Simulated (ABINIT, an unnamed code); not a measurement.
# A GW chain in ABINIT: CsH (Fm-3m), part 2 of 3

How does a plane-wave GW calculation on CsH (Fm-3m) run from the first input to the gap?

ABINIT 10.8.3.22 (patched build); LDA and many-body steps on it, plane waves. Known limits of the many-body steps: not at the basis limit; no spin-orbit coupling.

So far. Step 2 (Ground state): The gap is direct, at (0.500, 0.000, 0.000).

The database entry behind the starting cell differs from later determinations by our own check (0.1 to 0.3 % short, probably kX units), so it need not match the best structure at ambient conditions.

## (3) Bands along the symmetry lines

Level of this step: DFT, LDA, plane waves, norm-conserving pseudopotentials (ABINIT).

The cheap functional maps the bands first; the places of the edges decide which points the dearer methods must see.

File run.abi:

```
acell 3*1.0 Angstrom
rprim 
  -0.000000000000 3.188000000000 3.188000000000
  3.188000000000 -0.000000000000 3.188000000000
  3.188000000000 3.188000000000 -0.000000000000
ntypat 2
znucl 55 1
natom 2
typat 1 2
xred 
  0.000000000000 0.000000000000 0.000000000000
  0.500000000000 0.500000000000 0.500000000000
pp_dirpath "pseudos"
pseudos "Cs.upf, H.upf"
ecut 31
iscf -2
irdden 1
kptopt 0
nkpt 50
kpt 
  0.00000000 0.00000000 0.00000000
  0.06250000 0.00000000 0.06250000
  0.12500000 0.00000000 0.12500000
  0.18750000 0.00000000 0.18750000
  0.25000000 0.00000000 0.25000000
  0.31250000 0.00000000 0.31250000
  0.37500000 0.00000000 0.37500000
  0.43750000 0.00000000 0.43750000
  0.50000000 0.00000000 0.50000000
  0.51562500 0.03125000 0.51562500
  0.53125000 0.06250000 0.53125000
  0.54687500 0.09375000 0.54687500
  0.56250000 0.12500000 0.56250000
  0.57812500 0.15625000 0.57812500
  0.59375000 0.18750000 0.59375000
  0.60937500 0.21875000 0.60937500
  0.62500000 0.25000000 0.62500000
  0.37500000 0.37500000 0.75000000
  0.32812500 0.32812500 0.65625000
  0.28125000 0.28125000 0.56250000
  0.23437500 0.23437500 0.46875000
  0.18750000 0.18750000 0.37500000
  0.14062500 0.14062500 0.28125000
  0.09375000 0.09375000 0.18750000
  0.04687500 0.04687500 0.09375000
  0.00000000 0.00000000 0.00000000
  0.06250000 0.06250000 0.06250000
  0.12500000 0.12500000 0.12500000
  0.18750000 0.18750000 0.18750000
  0.25000000 0.25000000 0.25000000
  0.31250000 0.31250000 0.31250000
  0.37500000 0.37500000 0.37500000
  0.43750000 0.43750000 0.43750000
  0.50000000 0.50000000 0.50000000
  0.50000000 0.46875000 0.53125000
  0.50000000 0.43750000 0.56250000
  0.50000000 0.40625000 0.59375000
  0.50000000 0.37500000 0.62500000
  0.50000000 0.34375000 0.65625000
  0.50000000 0.31250000 0.68750000
  0.50000000 0.28125000 0.71875000
  0.50000000 0.25000000 0.75000000
  0.50000000 0.21875000 0.71875000
  0.50000000 0.18750000 0.68750000
  0.50000000 0.15625000 0.65625000
  0.50000000 0.12500000 0.62500000
  0.50000000 0.09375000 0.59375000
  0.50000000 0.06250000 0.56250000
  0.50000000 0.03125000 0.53125000
  0.50000000 0.00000000 0.50000000
istwfk *1
nband 12
nbdbuf 2
tolwfr 1e-08
nstep 40
prtwf 0
prtvol 0
indata_prefix "in"
outdata_prefix "out"
tmpdata_prefix "tmp"
```

On the command line:

```
abinit run.abi > log
```

Numbers of over 12 decimals in the logs are rounded to 6 here.

Output:

```text
.Version 10.8.3.22 of ABINIT. v10.8.2 released Aug 2026.

 Symmetries : space group Fm -3 m (#225); Bravais cF (face-center cubic)
[... echo of the input left out ...]
== DATASET  1 ==================================================================
-   mpi_nproc: 1, omp_nthreads: -1 (-1 if OMP is not activated)

--- !DatasetInfo
iteration_state: {dtset: 1, }
dimensions: {natom: 2, nkpt: 50, mband: 12, nsppol: 1, nspinor: 1, nspden: 1, mpw: 3647, }
cutoff_energies: {ecut:  31.0, pawecutdg:  -1.0, }
electrons: {nelect:   1.00000000E+01, charge:   0.00000000E+00, occopt:   1.00000000E+00, tsmear:   1.00000000E-02, }

 Real(R)+Recip(G) space primitive vectors, cartesian coordinates (Bohr,Bohr^-1):
 R(1)=  0.0000000  6.0244469  6.0244469  G(1)= -0.0829952  0.0829952  0.0829952
 R(2)=  6.0244469  0.0000000  6.0244469  G(2)=  0.0829952 -0.0829952  0.0829952
 R(3)=  6.0244469  6.0244469  0.0000000  G(3)=  0.0829952  0.0829952 -0.0829952
 Unit cell volume ucvol=  4.3730207E+02 bohr^3
 Angles (23,13,12)=  6.00000000E+01  6.00000000E+01  6.00000000E+01 degrees

 getcut: wavevector=  0.0000  0.0000  0.0000  ngfft=  45  45  45
         ecut(hartree)=     31.000   => boxcut(ratio)=   2.06051

--- Pseudopotential description ------------------------------------------------
- Cs Generated using ONCVPSP code by D. R. Hamann
- 55.00000   9.00000  201201                  znucl, zion, pspdat
12 -1012 3 -1 2328                            pspcod,pspxc,lmax,lloc,mmax
     nproj     2     2     2     2
  pspatm : epsatm=   21.68725381
         --- l  ekb(1:nproj) -->
             0    6.247599    0.778427
             1    6.343167    0.797067
             2    3.778962    0.917083
[...]
pspatm: atomic psp has been read  and splines computed

- H Generated using ONCVPSP code by D. R. Hamann
-  1.00000   1.00000  180309                  znucl, zion, pspdat
12 -1012 1 -1 1180                            pspcod,pspxc,lmax,lloc,mmax
     nproj     2     1     0     0
  pspatm : epsatm=    0.35439867
         --- l  ekb(1:nproj) -->
[...]
1   -0.275071
 pspatm: atomic psp has been read  and splines computed

--------------------------------------------------------------------------------

================================================================================
 prteigrs : about to open file out_EIG
 Non-SCF case, kpt    1 (  0.00000  0.00000  0.00000), residuals and eigenvalues=
  7.51E-09  3.10E-09  4.63E-09  9.16E-09  6.49E-09  3.37E-09  7.86E-09  6.58E-09
  8.80E-09  9.05E-09  7.97E-09  2.55E-06
 -7.2637E-01 -2.2574E-01 -2.2574E-01 -2.2574E-01 -4.1780E-03  2.4858E-01
  2.4858E-01  2.4858E-01  2.7254E-01  3.1552E-01  3.1552E-01  3.5833E-01
 Non-SCF case, kpt    2 (  0.06250  0.00000  0.06250), residuals and eigenvalues=
  7.70E-09  4.42E-09  4.96E-09  9.96E-09  8.63E-09  9.85E-09  7.34E-09  6.30E-09
  3.99E-09  7.18E-09  9.80E-09  1.48E-06
 -7.2622E-01 -2.2719E-01 -2.2615E-01 -2.2615E-01 -1.0032E-03  2.4240E-01
[...]
Non-SCF case, kpt    3 (  0.12500  0.00000  0.12500), residuals and eigenvalues=
  6.52E-09  4.30E-09  3.48E-09  7.12E-09  8.60E-09  9.82E-09  9.53E-09  6.48E-09
  8.49E-09  6.21E-09  9.19E-09  2.48E-05
[...]
Non-SCF case, kpt   49 (  0.50000  0.03125  0.53125), residuals and eigenvalues=
[...]
Non-SCF case, kpt   50 (  0.50000  0.00000  0.50000), residuals and eigenvalues=
[...]
-7.2256E-01 -2.5304E-01 -2.3609E-01 -2.3609E-01  2.0059E-02  1.7030E-01
  2.5890E-01  3.5343E-01  3.5343E-01  3.5382E-01  3.7044E-01  3.8831E-01

--- !ResultsGS
iteration_state: {dtset: 1, }
comment   : Summary of ground state results
lattice_vectors:
- [ -0.0000000,   6.0244469,   6.0244469, ]
- [  6.0244469,  -0.0000000,   6.0244469, ]
- [  6.0244469,   6.0244469,  -0.0000000, ]
lattice_lengths: [   8.51985,    8.51985,    8.51985, ]
lattice_angles: [ 60.000,  60.000,  60.000, ] # degrees, (23, 13, 12)
lattice_volume:   4.3730207E+02
convergence: {deltae:  0.000E+00, res2:  0.000E+00, residm:  9.997E-09, diffor:  0.000E+00, }
etotal    :  -2.40269342E+01
entropy   :   0.00000000E+00
fermie    :   6.42267460E-02
cartesian_stress_tensor: null
pressure_GPa: null
xred      :
- [  0.0000E+00,   0.0000E+00,   0.0000E+00, Cs]
- [  5.0000E-01,   5.0000E-01,   5.0000E-01,  H]
cartesian_forces: null
force_length_stats: {min: null, max: null, mean: null, }

 Integrated electronic density in atomic spheres:
 ------------------------------------------------
 Atom  Sphere_radius  Integrated_density
[...]
================================================================================

 ----iterations are completed or convergence reached----

 Mean square residual over all n,k,spin=   68.736E-10; max=  99.969E-10
 reduced coordinates (array xred) for    2 atoms
       0.000000000000      0.000000000000      0.000000000000
       0.500000000000      0.500000000000      0.500000000000

 cartesian coordinates (angstrom) at end:
[...]
length scales=  1.889726125908  1.889726125908  1.889726125908 bohr
              =  1.000000000000  1.000000000000  1.000000000000 angstroms
 prteigrs : about to open file out_EIG
 Eigenvalues (hartree) for nkpt=  50  k points:
 kpt#   1, nband= 12, wtk=  1.00000, kpt=  0.0000  0.0000  0.0000 (reduced coord)
[...]
kpt#   2, nband= 12, wtk=  1.00000, kpt=  0.0625  0.0000  0.0625 (reduced coord)
[...]
kpt#   3, nband= 12, wtk=  1.00000, kpt=  0.1250  0.0000  0.1250 (reduced coord)
[...]
kpt#  49, nband= 12, wtk=  1.00000, kpt=  0.5000  0.0313  0.5313 (reduced coord)
  -0.72256   -0.25289   -0.23627   -0.23616    0.02062    0.17097    0.25764    0.33542
   0.35393    0.35991    0.38185    0.38853
 kpt#  50, nband= 12, wtk=  1.00000, kpt=  0.5000  0.0000  0.5000 (reduced coord)
  -0.72256   -0.25304   -0.23609   -0.23609    0.02006    0.17030    0.25890    0.35343
   0.35343    0.35382    0.37044    0.38831

== END DATASET(S) ==============================================================
================================================================================

 -outvars: echo values of variables after computation  --------
            nband          12
             nkpt          50
          spgroup         225
 [... the other variables as echoed above ...]

 Calculation completed.
```

Numbers from this step:

- gap: 1.956 eV
- k of the valence top: 0.5, 0.5, 0.5
- k of the conduction bottom: 0.5, 0.5, 0.5
- least direct gap: 1.956 eV

The gap is 1.956 eV, as in the run before at this level.

The electronic bands at the labelled points (eV, zero at the top of the highest filled band; v1 is the highest filled band, c1 the lowest empty one):

| point | v4 | v3 | v2 | v1 | c1 | c2 | c3 | c4 |
| --- | --- | --- | --- | --- | --- | --- | --- | --- |
| Γ | -7.89 | -7.89 | -7.89 | -1.86 | 5.02 | 5.02 | 5.02 | 5.67 |
| halfway | -8.33 | -8.03 | -8.03 | -1.06 | 3.64 | 4.04 | 5.84 | 5.84 |
| X | -8.63 | -8.17 | -8.17 | -1.20 | 2.89 | 5.30 | 7.87 | 7.87 |
| halfway | -8.60 | -8.24 | -8.16 | -1.08 | 3.01 | 5.05 | 6.87 | 6.94 |
| U | -8.51 | -8.38 | -8.11 | -0.79 | 3.17 | 4.56 | 6.07 | 6.45 |
| jump to K | -8.51 | -8.38 | -8.11 | -0.79 | 3.17 | 4.56 | 6.07 | 6.45 |
| halfway | -8.41 | -8.09 | -7.94 | -0.77 | 3.39 | 3.93 | 5.33 | 5.83 |
| Γ | -7.89 | -7.89 | -7.89 | -1.86 | 5.02 | 5.02 | 5.02 | 5.67 |
| halfway | -8.36 | -7.94 | -7.94 | -1.00 | 3.36 | 5.05 | 5.05 | 5.60 |
| L | -8.76 | -7.99 | -7.99 | 0.00 | 1.96 | 4.58 | 4.58 | 6.84 |
| halfway | -8.63 | -8.21 | -8.06 | -0.40 | 2.75 | 4.26 | 5.19 | 7.23 |
| W | -8.41 | -8.41 | -8.22 | -0.75 | 3.92 | 3.92 | 4.95 | 8.26 |
| halfway | -8.57 | -8.25 | -8.20 | -0.99 | 3.17 | 4.82 | 5.86 | 8.08 |
| X | -8.63 | -8.17 | -8.17 | -1.20 | 2.89 | 5.30 | 7.87 | 7.87 |

The electronic bands as a text plot (rows in eV, shown from -8.0 to 6.1 only):

```
    5.8 |++  +++           +    +++++++++   +++              +
    5.2 |++++      ++++++   +++++  ++++++++++        ++++++++ +++
    4.6 | ++++    +      ++        +++  +++  +++++++++      ++
    4.0 |    +++++         ++++++++        +          ++++++
    3.4 |     ++++       ++     +           +           +  +++
    2.8 |         +++++++  +++++             ++       ++      +++
    2.2 |                                      +++++++
    1.7 |
    1.1 |
    0.5 |
   -0.1 |                                      *******
   -0.7 |                ********            **       *******
   -1.3 |  **************        ****      **                ****
   -1.9 |**                          ******
   -2.4 |
   -3.0 |
   -3.6 |
   -4.2 |
   -4.8 |
   -5.4 |
   -6.0 |
   -6.5 |
   -7.1 |
   -7.7 |*****                **********************
         Γ           X  U|K            Γ         L        W     X
```

## (4) Empty states on the mesh, 4×4×4 mesh, 40 bands

The sums over transitions need many empty states on a uniform mesh; this step solves for them.

File run.abi:

```
acell 3*1.0 Angstrom
rprim 
  -0.000000000000 3.188000000000 3.188000000000
  3.188000000000 -0.000000000000 3.188000000000
  3.188000000000 3.188000000000 -0.000000000000
ntypat 2
znucl 55 1
natom 2
typat 1 2
xred 
  0.000000000000 0.000000000000 0.000000000000
  0.500000000000 0.500000000000 0.500000000000
pp_dirpath "pseudos"
pseudos "Cs.upf, H.upf"
ecut 31
ngkpt 4 4 4
nshiftk 1
shiftk 0 0 0
kptopt 1
chksymbreak 0
iscf -2
irdden 1
istwfk *1
nband 40
nbdbuf 4
tolwfr 1e-09
nstep 60
prtvol 0
indata_prefix "in"
outdata_prefix "out"
tmpdata_prefix "tmp"
```

On the command line:

```
abinit run.abi > log
```

Output:

```text
.Version 10.8.3.22 of ABINIT. v10.8.2 released Aug 2026.

 Symmetries : space group Fm -3 m (#225); Bravais cF (face-center cubic)
[... echo of the input left out ...]
== DATASET  1 ==================================================================
-   mpi_nproc: 1, omp_nthreads: -1 (-1 if OMP is not activated)

--- !DatasetInfo
iteration_state: {dtset: 1, }
dimensions: {natom: 2, nkpt: 8, mband: 40, nsppol: 1, nspinor: 1, nspden: 1, mpw: 3647, }
cutoff_energies: {ecut:  31.0, pawecutdg:  -1.0, }
electrons: {nelect:   1.00000000E+01, charge:   0.00000000E+00, occopt:   1.00000000E+00, tsmear:   1.00000000E-02, }

 Real(R)+Recip(G) space primitive vectors, cartesian coordinates (Bohr,Bohr^-1):
 R(1)=  0.0000000  6.0244469  6.0244469  G(1)= -0.0829952  0.0829952  0.0829952
 R(2)=  6.0244469  0.0000000  6.0244469  G(2)=  0.0829952 -0.0829952  0.0829952
 R(3)=  6.0244469  6.0244469  0.0000000  G(3)=  0.0829952  0.0829952 -0.0829952
 Unit cell volume ucvol=  4.3730207E+02 bohr^3
 Angles (23,13,12)=  6.00000000E+01  6.00000000E+01  6.00000000E+01 degrees

 getcut: wavevector=  0.0000  0.0000  0.0000  ngfft=  45  45  45
         ecut(hartree)=     31.000   => boxcut(ratio)=   2.06051

--- Pseudopotential description ------------------------------------------------
- Cs Generated using ONCVPSP code by D. R. Hamann
- 55.00000   9.00000  201201                  znucl, zion, pspdat
12 -1012 3 -1 2328                            pspcod,pspxc,lmax,lloc,mmax
     nproj     2     2     2     2
  pspatm : epsatm=   21.68725381
         --- l  ekb(1:nproj) -->
             0    6.247599    0.778427
             1    6.343167    0.797067
             2    3.778962    0.917083
[...]
pspatm: atomic psp has been read  and splines computed

- H Generated using ONCVPSP code by D. R. Hamann
-  1.00000   1.00000  180309                  znucl, zion, pspdat
12 -1012 1 -1 1180                            pspcod,pspxc,lmax,lloc,mmax
     nproj     2     1     0     0
  pspatm : epsatm=    0.35439867
         --- l  ekb(1:nproj) -->
[...]
1   -0.275071
 pspatm: atomic psp has been read  and splines computed

--------------------------------------------------------------------------------

================================================================================
 prteigrs : about to open file out_EIG
 Non-SCF case, kpt    1 (  0.00000  0.00000  0.00000), residuals and eigenvalues=
  2.68E-10  1.43E-10  5.51E-10  8.41E-10  4.65E-10  2.79E-10  3.25E-10  4.51E-10
  7.81E-10  2.71E-10  4.06E-10  3.21E-10  1.38E-10  2.05E-10  4.50E-10  2.03E-10
  6.59E-10  7.75E-10  3.17E-10  6.22E-10  7.13E-10  5.58E-10  1.53E-10  2.99E-10
[...]
-7.2637E-01 -2.2574E-01 -2.2574E-01 -2.2574E-01 -4.1780E-03  2.4858E-01
  2.4858E-01  2.4858E-01  2.7254E-01  3.1552E-01  3.1552E-01  3.5833E-01
  3.9728E-01  3.9728E-01  3.9728E-01  5.9317E-01  5.9317E-01  5.9317E-01
  6.6074E-01  6.6074E-01  6.6074E-01  6.8677E-01  7.7389E-01  7.7389E-01
  7.7389E-01  7.9049E-01  7.9049E-01  7.9049E-01  8.7067E-01  8.7067E-01
  8.7419E-01  1.0774E+00  1.0774E+00  1.0774E+00  1.1503E+00  1.1503E+00
  1.1620E+00  1.1952E+00  1.1952E+00  1.1952E+00
 prteigrs : prtvol=0 or 1, do not print more k-points.

--- !ResultsGS
iteration_state: {dtset: 1, }
comment   : Summary of ground state results
lattice_vectors:
- [ -0.0000000,   6.0244469,   6.0244469, ]
- [  6.0244469,  -0.0000000,   6.0244469, ]
- [  6.0244469,   6.0244469,  -0.0000000, ]
lattice_lengths: [   8.51985,    8.51985,    8.51985, ]
lattice_angles: [ 60.000,  60.000,  60.000, ] # degrees, (23, 13, 12)
lattice_volume:   4.3730207E+02
convergence: {deltae:  0.000E+00, res2:  0.000E+00, residm:  9.927E-10, diffor:  0.000E+00, }
etotal    :  -2.40269342E+01
entropy   :   0.00000000E+00
fermie    :   6.42267460E-02
cartesian_stress_tensor: null
pressure_GPa: null
xred      :
- [  0.0000E+00,   0.0000E+00,   0.0000E+00, Cs]
- [  5.0000E-01,   5.0000E-01,   5.0000E-01,  H]
cartesian_forces: null
force_length_stats: {min: null, max: null, mean: null, }

 Integrated electronic density in atomic spheres:
 ------------------------------------------------
 Atom  Sphere_radius  Integrated_density
[...]
================================================================================

 ----iterations are completed or convergence reached----

 Mean square residual over all n,k,spin=   50.086E-11; max=  99.274E-11
 reduced coordinates (array xred) for    2 atoms
       0.000000000000      0.000000000000      0.000000000000
       0.500000000000      0.500000000000      0.500000000000

 cartesian coordinates (angstrom) at end:
    1      0.000000     0.000000     0.000000
    2      3.188000     3.188000     3.188000
 length scales=  1.889726125908  1.889726125908  1.889726125908 bohr
              =  1.000000000000  1.000000000000  1.000000000000 angstroms
 prteigrs : about to open file out_EIG
 Eigenvalues (hartree) for nkpt=   8  k points:
 kpt#   1, nband= 40, wtk=  0.01563, kpt=  0.0000  0.0000  0.0000 (reduced coord)
[...]
0.77389    0.79049    0.79049    0.79049    0.87067    0.87067    0.87419    1.07738
   1.07738    1.07738    1.15030    1.15030    1.16195    1.19516    1.19516    1.19516
 prteigrs : prtvol=0 or 1, do not print more k-points.

== END DATASET(S) ==============================================================
================================================================================

 -outvars: echo values of variables after computation  --------
            nband          40
             nkpt           8
          spgroup         225
 [... the other variables as echoed above ...]

 Calculation completed.
```

Numbers from this step:

```yaml
gap: 1.956 eV
k_of_the_valence_top: 0.5, 0, 0
k_of_the_conduction_bottom: 0.5, 0, 0
least_direct_gap: 1.956 eV
k_points_computed: 8
lowest_point_of_the_top_converged_band_above_the_valence_top: 25.21 eV
```

On this mesh the gap is 1.956 eV.

## (5) Screening, 4×4×4 mesh, 36 bands, screening to 98 eV

The RPA dielectric matrix is built and inverted for each q.

This step: RPA screening on LDA, plane waves, norm-conserving pseudopotentials.

run.abi, as its differences from that of step 4:

```diff
@@ -20,10 +20,11 @@
 chksymbreak 0
-iscf -2
-irdden 1
 istwfk *1
-nband 40
-nbdbuf 4
-tolwfr 1e-09
-nstep 60
-prtvol 0
+occopt 1
+irdwfk 1
+optdriver 3
+nband 36
+ecuteps 3.6
+inclvkb 2
+awtr 1
+symchi 1
 indata_prefix "in"
```

On the command line:

```
abinit run.abi > log
```

Output:

```text
.Version 10.8.3.22 of ABINIT. v10.8.2 released Aug 2026.

 Symmetries : space group Fm -3 m (#225); Bravais cF (face-center cubic)
[... echo of the input left out ...]
== DATASET  1 ==================================================================
-   mpi_nproc: 1, omp_nthreads: -1 (-1 if OMP is not activated)

--- !DatasetInfo
iteration_state: {dtset: 1, }
dimensions: {natom: 2, nkpt: 8, mband: 36, nsppol: 1, nspinor: 1, nspden: 1, mpw: 3647, }
cutoff_energies: {ecut:  31.0, pawecutdg:  -1.0, }
electrons: {nelect:   1.00000000E+01, charge:   0.00000000E+00, occopt:   1.00000000E+00, tsmear:   1.00000000E-02, }

 SCREENING: Calculation of the susceptibility and dielectric matrices

 Based on a program developped by R.W. Godby, V. Olevano, G. Onida, and L. Reining.
 Incorporated in ABINIT by V. Olevano, G.-M. Rignanese, and M. Torrent.
.Using double precision arithmetic ; gwpc =  8

[... cell and pseudopotentials left out ...]
--------------------------------------------------------------------------------

 ==== K-mesh for the wavefunctions ====
 Number of points in the irreducible wedge :     8
[... list of points left out ...]
 Together with 48 symmetry operations and time-reversal symmetry
 yields    64 points in the full Brillouin Zone.

 ==== Q-mesh for the screening function ====
 Number of points in the irreducible wedge :     8
[... list of points left out ...]
 Together with 48 symmetry operations and time-reversal symmetry
 yields    64 points in the full Brillouin Zone.

 setmesh: FFT mesh size selected  =    30x   30x   30
          total number of points  =        27000

 vcoul_init : cutoff-mode = AUXILIARY_FUNCTION
 q-points for optical limit:   1
     1)      0.000010    0.000020    0.000030

- screening: taking advantage of time-reversal symmetry
- Maximum band index for partially occupied states nbvw = 5
- Remaining bands to be divided among processors   nbcw = 31
- Number of bands treated by each node ~31

 Number of electrons calculated from density =   10.0000; Expected =   10.0000
 average of density, n =  0.022867
 r_s =    2.1856
 omega_plasma =   14.5870 [eV]

 calculating chi0 at frequencies [eV] :
  1    0.000000E+00    0.000000E+00
  2    0.000000E+00    1.458696E+01

--------------------------------------------------------------------------------
  q-point number  1        q = ( 0.000000, 0.000000, 0.000000) [r.l.u.]
--------------------------------------------------------------------------------
[... chi0 elements left out ...]
 For q-point:  0.000010 0.000020 0.000030
  dielectric constant =   3.2406
  dielectric constant without local fields =   3.7552

  Average fulfillment of the sum rule on Im[epsilon] for q-point    1 :     60.83  [%]
[... wings left out ...]
  q-point number  2        q = ( 0.250000, 0.000000, 0.000000) [r.l.u.]
--------------------------------------------------------------------------------
[... chi0 elements left out ...]
  Average fulfillment of the sum rule on Im[epsilon] for q-point    2 :     89.45  [%]

 [... 6 further q-points ...]
```

This step gave:

```yaml
eps_infinity_with_local_fields_on_this_mesh_along_the_program_s_q_direction: 3.241
the_same_without_local_fields: 3.755
plasma_frequency: 14.59 eV
plane_waves_in_the_screening_matrix: 137
```

Local fields lower ε∞ by 14 %.

(Continued in part 3 of 3.)

[Paths, hosts, dates, memory and timing lines, banners, echoed tables and standing remarks are left out of the program output.]

[Logs are printed without paths, hosts, clocks, repeated set-up lines and the standing remarks that a program may print on its own settings, such as how far it seeks lower states.]

[Runs of the session that timed out or met a known fault of the program may be left out.]

[Hosts, paths, dates, database ids (printed as entryN), source tags and the programs' standing remarks are cut or masked in the printed files.]

[G0W0 gaps are taken among the corrected bands and points alone; a level outside them can change the order at an edge.]

[Where the unnamed code stands beside ABINIT at settings called matched, ABINIT's density can come from a denser mesh and the files from another edition; pairs whose starting gaps differed by over 0.03 eV were left out, so agreement reads better than it is.]
